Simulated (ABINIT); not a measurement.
# MoS2 (P6_3/mmc): a self-consistent loop beyond G0W0, cycle by cycle, part 2 of 3

How far does self-consistency move the gap of MoS2 (P6_3/mmc)?

ABINIT 10.8.3; LDA and many-body steps on it, plane waves. Known limits of the many-body steps: not at the basis limit; no spin-orbit coupling; coarse k mesh.

So far. Step 5 (evGW0, cycle 1): Against G0W0 in ABINIT (3×3×1 mesh, 349 bands, screening to 179.6 eV, Godby-Needs plasmon pole), the gap moves by +0.206 eV. This first cycle still uses the starting levels; it takes the full correction, at all points of the mesh, and its linearised value is 1.699 eV. Step 6 (evGW0, cycle 2): Against the cycle before, the gap moves by −0.148 eV.

The database entry behind the starting cell differs from later determinations by our own check (about 0.3 % long), so it need not match the best structure at ambient conditions.

### Step 7. evGW0, cycle 3

Level of this step: evGW0 on LDA, plane waves, norm-conserving pseudopotentials (ABINIT).

run.abi

```
acell 3*1.0 Angstrom
rprim 
  3.169000000004 -0.000000000001 0.000000000000
  -1.584500000001 2.744434504597 0.000000000000
  0.000000000000 0.000000000000 12.324000000000
ntypat 2
znucl 42 16
natom 6
typat 1 1 2 2 2 2
xred 
  0.333333333333 0.666666666667 0.250000000000
  0.666666666667 0.333333333333 0.750000000000
  0.333333333333 0.666666666667 0.623000000000
  0.666666666667 0.333333333333 0.123000000000
  0.333333333333 0.666666666667 0.877000000000
  0.666666666667 0.333333333333 0.377000000000
pp_dirpath "pseudos"
pseudos "Mo.upf, S.upf"
ecut 36
ngkpt 3 3 1
nshiftk 1
shiftk 0 0 0
kptopt 1
chksymbreak 0
istwfk *1
occopt 1
irdwfk 1
optdriver 4
nband 349
gwcalctyp 10
ecutsigx 36
symsigma 1
nkptgw 3
kptgw 
  0.0000000000 0.0000000000 0.0000000000
  0.3333333333 0.0000000000 0.0000000000
  0.3333333333 0.3333333333 0.0000000000
bdgw 
  13 32
  13 32
  13 32
ecuteps 6.6
irdscr 1
ppmodel 1
irdqps 1
indata_prefix "in"
outdata_prefix "out"
tmpdata_prefix "tmp"
```

The run is started by

```
> OMP_NUM_THREADS=1 mpirun -n 4 abinit run.abi > log
```

What it wrote:

```text
.Version 10.8.3 of ABINIT. v10.8.2 released Aug 2026.

 Symmetries : space group P6_3/m m c (#194); Bravais hP (primitive hexag.)
[... echo of the input left out ...]
== DATASET  1 ==================================================================
-   mpi_nproc: 4, omp_nthreads: 1 (-1 if OMP is not activated)

--- !DatasetInfo
iteration_state: {dtset: 1, }
dimensions: {natom: 6, nkpt: 3, mband: 349, nsppol: 1, nspinor: 1, nspden: 1, mpw: 7476, }
cutoff_energies: {ecut:  36.0, pawecutdg:  -1.0, }
[...]
Convergence of QP corrections
 >>>>> For spin  1 <<<<<
.  kptgw no:  1; Maximum DeltaE = ( -13.611  -0.000) for band index:  1
.  kptgw no:  2; Maximum DeltaE = (  -0.002   0.000) for band index:  1
.  kptgw no:  3; Maximum DeltaE = (  -0.010  -0.000) for band index:  1

== END DATASET(S) ==============================================================
================================================================================

 -outvars: echo values of variables after computation  --------
           etotal      0.0000000000E+00
            nband         349
             nkpt           3
          spgroup         194
 [... the other variables as echoed above ...]

 Calculation completed.
```

Elapsed: 6.2 min, on 4 MPI ranks of Arm Neoverse V1, shared host; peak memory 1.6 GiB.

This step gave:

| Quantity | Value |
| --- | --- |
| quasiparticle gap on the points computed | 1.782 eV |
| gap of the density functional on the mesh | 1.022 eV |
| k of the valence top | 0, 0, 0 |
| k of the conduction bottom | 0.3333, 0.3333, 0 |
| least direct quasiparticle gap on the computed points | 2.316 eV |

Against the cycle before, the gap moves by +0.025 eV.

### Step 8. evGW0, cycle 4

run.abi is that of step 7.

What it wrote:

```text
.Version 10.8.3 of ABINIT. v10.8.2 released Aug 2026.

 Symmetries : space group P6_3/m m c (#194); Bravais hP (primitive hexag.)
[... echo of the input left out ...]
== DATASET  1 ==================================================================
-   mpi_nproc: 4, omp_nthreads: 1 (-1 if OMP is not activated)

--- !DatasetInfo
iteration_state: {dtset: 1, }
dimensions: {natom: 6, nkpt: 3, mband: 349, nsppol: 1, nspinor: 1, nspden: 1, mpw: 7476, }
cutoff_energies: {ecut:  36.0, pawecutdg:  -1.0, }
[...]
Convergence of QP corrections
 >>>>> For spin  1 <<<<<
.  kptgw no:  1; Maximum DeltaE = ( -13.613  -0.000) for band index:  1
.  kptgw no:  2; Maximum DeltaE = (   0.000   0.000) for band index:  1
.  kptgw no:  3; Maximum DeltaE = (   0.001  -0.000) for band index:  1

== END DATASET(S) ==============================================================
================================================================================

 -outvars: echo values of variables after computation  --------
           etotal      0.0000000000E+00
            nband         349
             nkpt           3
          spgroup         194
 [... the other variables as echoed above ...]

 Calculation completed.
```

The job ended after 6.1 min (4 MPI ranks; peak memory 1.6 GiB).

Numbers from this step:

```yaml
quasiparticle_gap_on_the_points_computed: 1.777 eV
gap_of_the_density_functional_on_the_mesh: 1.022 eV
k_of_the_valence_top: 0, 0, 0
k_of_the_conduction_bottom: 0.3333, 0.3333, 0
least_direct_quasiparticle_gap_on_the_computed_points: 2.312 eV
```

Against the cycle before, the gap moves by −0.005 eV.

### Step 9. Screening, 3×3×1 mesh, 349 bands, screening to 179.6 eV

This step: RPA screening on LDA, plane waves, norm-conserving pseudopotentials.

Edit run.abi of step 8 so:

```diff
@@ -27,20 +27,13 @@
 irdwfk 1
-optdriver 4
+optdriver 3
 nband 349
+ecuteps 6.6
+inclvkb 2
+awtr 1
+symchi 1
 gwcalctyp 10
-ecutsigx 36
-symsigma 1
-nkptgw 3
-kptgw 
-  0.0000000000 0.0000000000 0.0000000000
-  0.3333333333 0.0000000000 0.0000000000
-  0.3333333333 0.3333333333 0.0000000000
-bdgw 
-  13 32
-  13 32
-  13 32
-ecuteps 6.6
-irdscr 1
-ppmodel 1
-irdqps 1
+mbpt_sciss 0.573 eV
+nqptdm 1
+qptdm 
+  0 0 0
 indata_prefix "in"
```

What it wrote:

```text
.Version 10.8.3 of ABINIT. v10.8.2 released Aug 2026.

 Symmetries : space group P6_3/m m c (#194); Bravais hP (primitive hexag.)
[... echo of the input left out ...]
== DATASET  1 ==================================================================
-   mpi_nproc: 4, omp_nthreads: 1 (-1 if OMP is not activated)

--- !DatasetInfo
iteration_state: {dtset: 1, }
dimensions: {natom: 6, nkpt: 3, mband: 349, nsppol: 1, nspinor: 1, nspden: 1, mpw: 7476, }
cutoff_energies: {ecut:  36.0, pawecutdg:  -1.0, }
electrons: {nelect:   5.20000000E+01, charge:   0.00000000E+00, occopt:   1.00000000E+00, tsmear:   1.00000000E-02, }

 SCREENING: Calculation of the susceptibility and dielectric matrices

 Based on a program developped by R.W. Godby, V. Olevano, G. Onida, and L. Reining.
 Incorporated in ABINIT by V. Olevano, G.-M. Rignanese, and M. Torrent.
.Using double precision arithmetic ; gwpc =  8

[... cell and pseudopotentials left out ...]
--------------------------------------------------------------------------------

 ==== K-mesh for the wavefunctions ====
 Number of points in the irreducible wedge :     3
[... list of points left out ...]
 Together with 24 symmetry operations and time-reversal symmetry
 yields     9 points in the full Brillouin Zone.

 ==== Q-mesh for the screening function ====
 Number of points in the irreducible wedge :     3
[... list of points left out ...]
 Together with 24 symmetry operations and time-reversal symmetry
 yields     9 points in the full Brillouin Zone.

 setmesh: FFT mesh size selected  =    20x   20x   90
          total number of points  =        36000

 vcoul_init : cutoff-mode = AUXILIARY_FUNCTION
 q-points for optical limit:   1
     1)      0.000010    0.000020    0.000030

 Dielectric matrix will be calculated only for some
 selected q points provided by the user through the input variables
 nqptdm and qptdm

- screening: taking advantage of time-reversal symmetry
- Maximum band index for partially occupied states nbvw = 26
- Remaining bands to be divided among processors   nbcw = 323
- Number of bands treated by each node ~80

 rdqps: reading QP wavefunctions of the previous step
        looking for file in_QPS
 file not found, 1st iteration initialized with KS eigenelements

 screening : performing a first self-consistency
 update of the energies in W by a scissor operator
 applying a scissor operator of [eV] :   0.573

 Number of electrons calculated from density =   52.0000; Expected =   52.0000
 average of density, n =  0.071892
 r_s =    1.4919
 omega_plasma =   25.8640 [eV]

 calculating chi0 at frequencies [eV] :
  1    0.000000E+00    0.000000E+00
  2    0.000000E+00    2.586399E+01

--------------------------------------------------------------------------------
  q-point number  1        q = ( 0.000000, 0.000000, 0.000000) [r.l.u.]
--------------------------------------------------------------------------------
[... chi0 elements left out ...]
 For q-point:  0.000010 0.000020 0.000030
  dielectric constant =  14.7694
  dielectric constant without local fields =  16.4566

  Average fulfillment of the sum rule on Im[epsilon] for q-point    1 :     90.43  [%]
[... wings left out ...]
== END DATASET(S) ==============================================================
================================================================================

 -outvars: echo values of variables after computation  --------
           etotal      0.0000000000E+00
            nband         349
             nkpt           3
          spgroup         194
 [... the other variables as echoed above ...]

 Calculation completed.
```

It took 54 s on 4 MPI ranks; peak memory 1.4 GiB; 3.6 min of CPU time.

This step gave:

| Property | Result |
| --- | --- |
| ε∞ with local fields, on this mesh, along the program's q direction | 14.77 |
| the same without local fields | 16.46 |
| plasma frequency | 25.86 eV |
| plane waves in the screening matrix | 585 |

This screening uses the functional's bands under a rigid shift, the mean opening of the cycle before.

### Step 10. Screening, 3×3×1 mesh, 349 bands, screening to 179.6 eV

This step: RPA screening on LDA from quasiparticle energies, plane waves, norm-conserving pseudopotentials.

Edit run.abi of step 9 so:

```diff
@@ -33,7 +33,8 @@
 symchi 1
+irdqps 1
 gwcalctyp 10
-mbpt_sciss 0.573 eV
-nqptdm 1
+nqptdm 2
 qptdm 
-  0 0 0
+  0.3333333333 0.0000000000 0.0000000000
+  0.3333333333 0.3333333333 0.0000000000
 indata_prefix "in"
```

mrgscr.stdin

```
2
merged
q0_SCR
out_SCR
1
```

The run is started by

```
> OMP_NUM_THREADS=1 mpirun -n 4 abinit run.abi > log; mrgscr < mrgscr.stdin
```

What it wrote:

```text
.Version 10.8.3 of ABINIT. v10.8.2 released Aug 2026.

 Symmetries : space group P6_3/m m c (#194); Bravais hP (primitive hexag.)
[... echo of the input left out ...]
== DATASET  1 ==================================================================
-   mpi_nproc: 4, omp_nthreads: 1 (-1 if OMP is not activated)

--- !DatasetInfo
iteration_state: {dtset: 1, }
dimensions: {natom: 6, nkpt: 3, mband: 349, nsppol: 1, nspinor: 1, nspden: 1, mpw: 7476, }
cutoff_energies: {ecut:  36.0, pawecutdg:  -1.0, }
[...]
q-point number  2        q = ( 0.333333, 0.333333, 0.000000) [r.l.u.]
--------------------------------------------------------------------------------
[... chi0 elements left out ...]
  Average fulfillment of the sum rule on Im[epsilon] for q-point    3 :     86.66  [%]

== END DATASET(S) ==============================================================
================================================================================

 -outvars: echo values of variables after computation  --------
           etotal      0.0000000000E+00
            nband         349
             nkpt           3
          spgroup         194
 [... the other variables as echoed above ...]

 Calculation completed.
```

Run time: 37 s. Hardware: 4 MPI ranks; peak memory 1.2 GiB.

Numbers from this step:

```
plasma frequency                    : 25.86 eV
plane waves in the screening matrix : 585
```

This screening reads the quasiparticle levels of the cycle before.

### Step 11. evGW, cycle 1

This step: evGW on LDA, plane waves, norm-conserving pseudopotentials.

Edit run.abi of step 10 so:

```diff
@@ -27,14 +27,20 @@
 irdwfk 1
-optdriver 3
+optdriver 4
 nband 349
-ecuteps 6.6
-inclvkb 2
-awtr 1
-symchi 1
-irdqps 1
 gwcalctyp 10
-nqptdm 2
-qptdm 
+ecutsigx 36
+symsigma 1
+nkptgw 3
+kptgw 
+  0.0000000000 0.0000000000 0.0000000000
   0.3333333333 0.0000000000 0.0000000000
   0.3333333333 0.3333333333 0.0000000000
+bdgw 
+  13 32
+  13 32
+  13 32
+ecuteps 6.6
+irdscr 1
+ppmodel 1
+irdqps 1
 indata_prefix "in"
```

The run is started by

```
> OMP_NUM_THREADS=1 mpirun -n 4 abinit run.abi > log
```

What it wrote:

```text
.Version 10.8.3 of ABINIT. v10.8.2 released Aug 2026.

 Symmetries : space group P6_3/m m c (#194); Bravais hP (primitive hexag.)
[... echo of the input left out ...]
== DATASET  1 ==================================================================
-   mpi_nproc: 4, omp_nthreads: 1 (-1 if OMP is not activated)

--- !DatasetInfo
iteration_state: {dtset: 1, }
dimensions: {natom: 6, nkpt: 3, mband: 349, nsppol: 1, nspinor: 1, nspden: 1, mpw: 7476, }
cutoff_energies: {ecut:  36.0, pawecutdg:  -1.0, }
[...]
Convergence of QP corrections
 >>>>> For spin  1 <<<<<
.  kptgw no:  1; Maximum DeltaE = ( -15.162  -0.000) for band index:  3
.  kptgw no:  2; Maximum DeltaE = (  -0.041   0.000) for band index:  1
.  kptgw no:  3; Maximum DeltaE = (  -0.045  -0.000) for band index:  3

== END DATASET(S) ==============================================================
================================================================================

 -outvars: echo values of variables after computation  --------
           etotal      0.0000000000E+00
            nband         349
             nkpt           3
          spgroup         194
 [... the other variables as echoed above ...]

 Calculation completed.
```

Elapsed: 6.2 min, on 4 MPI ranks; peak memory 1.6 GiB; 25 min of CPU time.

This step gave:

- quasiparticle gap on the points computed: 1.849 eV
- gap of the density functional on the mesh: 1.022 eV
- k of the valence top: 0, 0, 0
- k of the conduction bottom: 0.3333, 0.3333, 0
- least direct quasiparticle gap on the computed points: 2.388 eV

Against G0W0 in ABINIT (3×3×1 mesh, 349 bands, screening to 179.6 eV, Godby-Needs plasmon pole), the gap moves by +0.150 eV.

### Step 12. Screening, 3×3×1 mesh, 349 bands, screening to 179.6 eV

This step: RPA screening on LDA, plane waves, norm-conserving pseudopotentials.

Edit run.abi of step 11 so:

```diff
@@ -27,20 +27,13 @@
 irdwfk 1
-optdriver 4
+optdriver 3
 nband 349
+ecuteps 6.6
+inclvkb 2
+awtr 1
+symchi 1
 gwcalctyp 10
-ecutsigx 36
-symsigma 1
-nkptgw 3
-kptgw 
-  0.0000000000 0.0000000000 0.0000000000
-  0.3333333333 0.0000000000 0.0000000000
-  0.3333333333 0.3333333333 0.0000000000
-bdgw 
-  13 32
-  13 32
-  13 32
-ecuteps 6.6
-irdscr 1
-ppmodel 1
-irdqps 1
+mbpt_sciss 0.653 eV
+nqptdm 1
+qptdm 
+  0 0 0
 indata_prefix "in"
```

What it wrote:

```text
.Version 10.8.3 of ABINIT. v10.8.2 released Aug 2026.

 Symmetries : space group P6_3/m m c (#194); Bravais hP (primitive hexag.)
[... echo of the input left out ...]
== DATASET  1 ==================================================================
-   mpi_nproc: 4, omp_nthreads: 1 (-1 if OMP is not activated)

--- !DatasetInfo
iteration_state: {dtset: 1, }
dimensions: {natom: 6, nkpt: 3, mband: 349, nsppol: 1, nspinor: 1, nspden: 1, mpw: 7476, }
cutoff_energies: {ecut:  36.0, pawecutdg:  -1.0, }
[...]
[... chi0 elements left out ...]
 For q-point:  0.000010 0.000020 0.000030
  dielectric constant =  14.4811
  dielectric constant without local fields =  16.1070

  Average fulfillment of the sum rule on Im[epsilon] for q-point    1 :     90.86  [%]
[... wings left out ...]
== END DATASET(S) ==============================================================
================================================================================

 -outvars: echo values of variables after computation  --------
           etotal      0.0000000000E+00
            nband         349
             nkpt           3
          spgroup         194
 [... the other variables as echoed above ...]

 Calculation completed.
```

It took 55 s on 4 MPI ranks; peak memory 1.4 GiB; 3.7 min of CPU time.

This step gave:

```
ε∞ with local fields, on this mesh, along the program's q direction : 14.48
the same without local fields                                       : 16.11
plasma frequency                                                    : 25.86 eV
plane waves in the screening matrix                                 : 585
```

This screening uses the functional's bands under a rigid shift, the mean opening of the cycle before.

[end of part 2 of 3]

[Paths, hosts, dates, memory and timing lines, banners, echoed tables and standing remarks are left out of the program output.]

[Logs are printed without paths, hosts, clocks, repeated set-up lines and the standing remarks that a program may print on its own settings, such as how far it seeks lower states.]

[Runs of the session that timed out or met a known fault of the program may be left out.]

[Hosts, paths, dates, database ids (printed as entryN), source tags and the programs' standing remarks are cut or masked in the printed files.]

[G0W0 gaps are taken among the corrected bands and points alone; a level outside them can change the order at an edge.]

[Where the unnamed code stands beside ABINIT at settings called matched, ABINIT's density can come from a denser mesh and the files from another edition; pairs whose starting gaps differed by over 0.03 eV were left out, so agreement reads better than it is.]
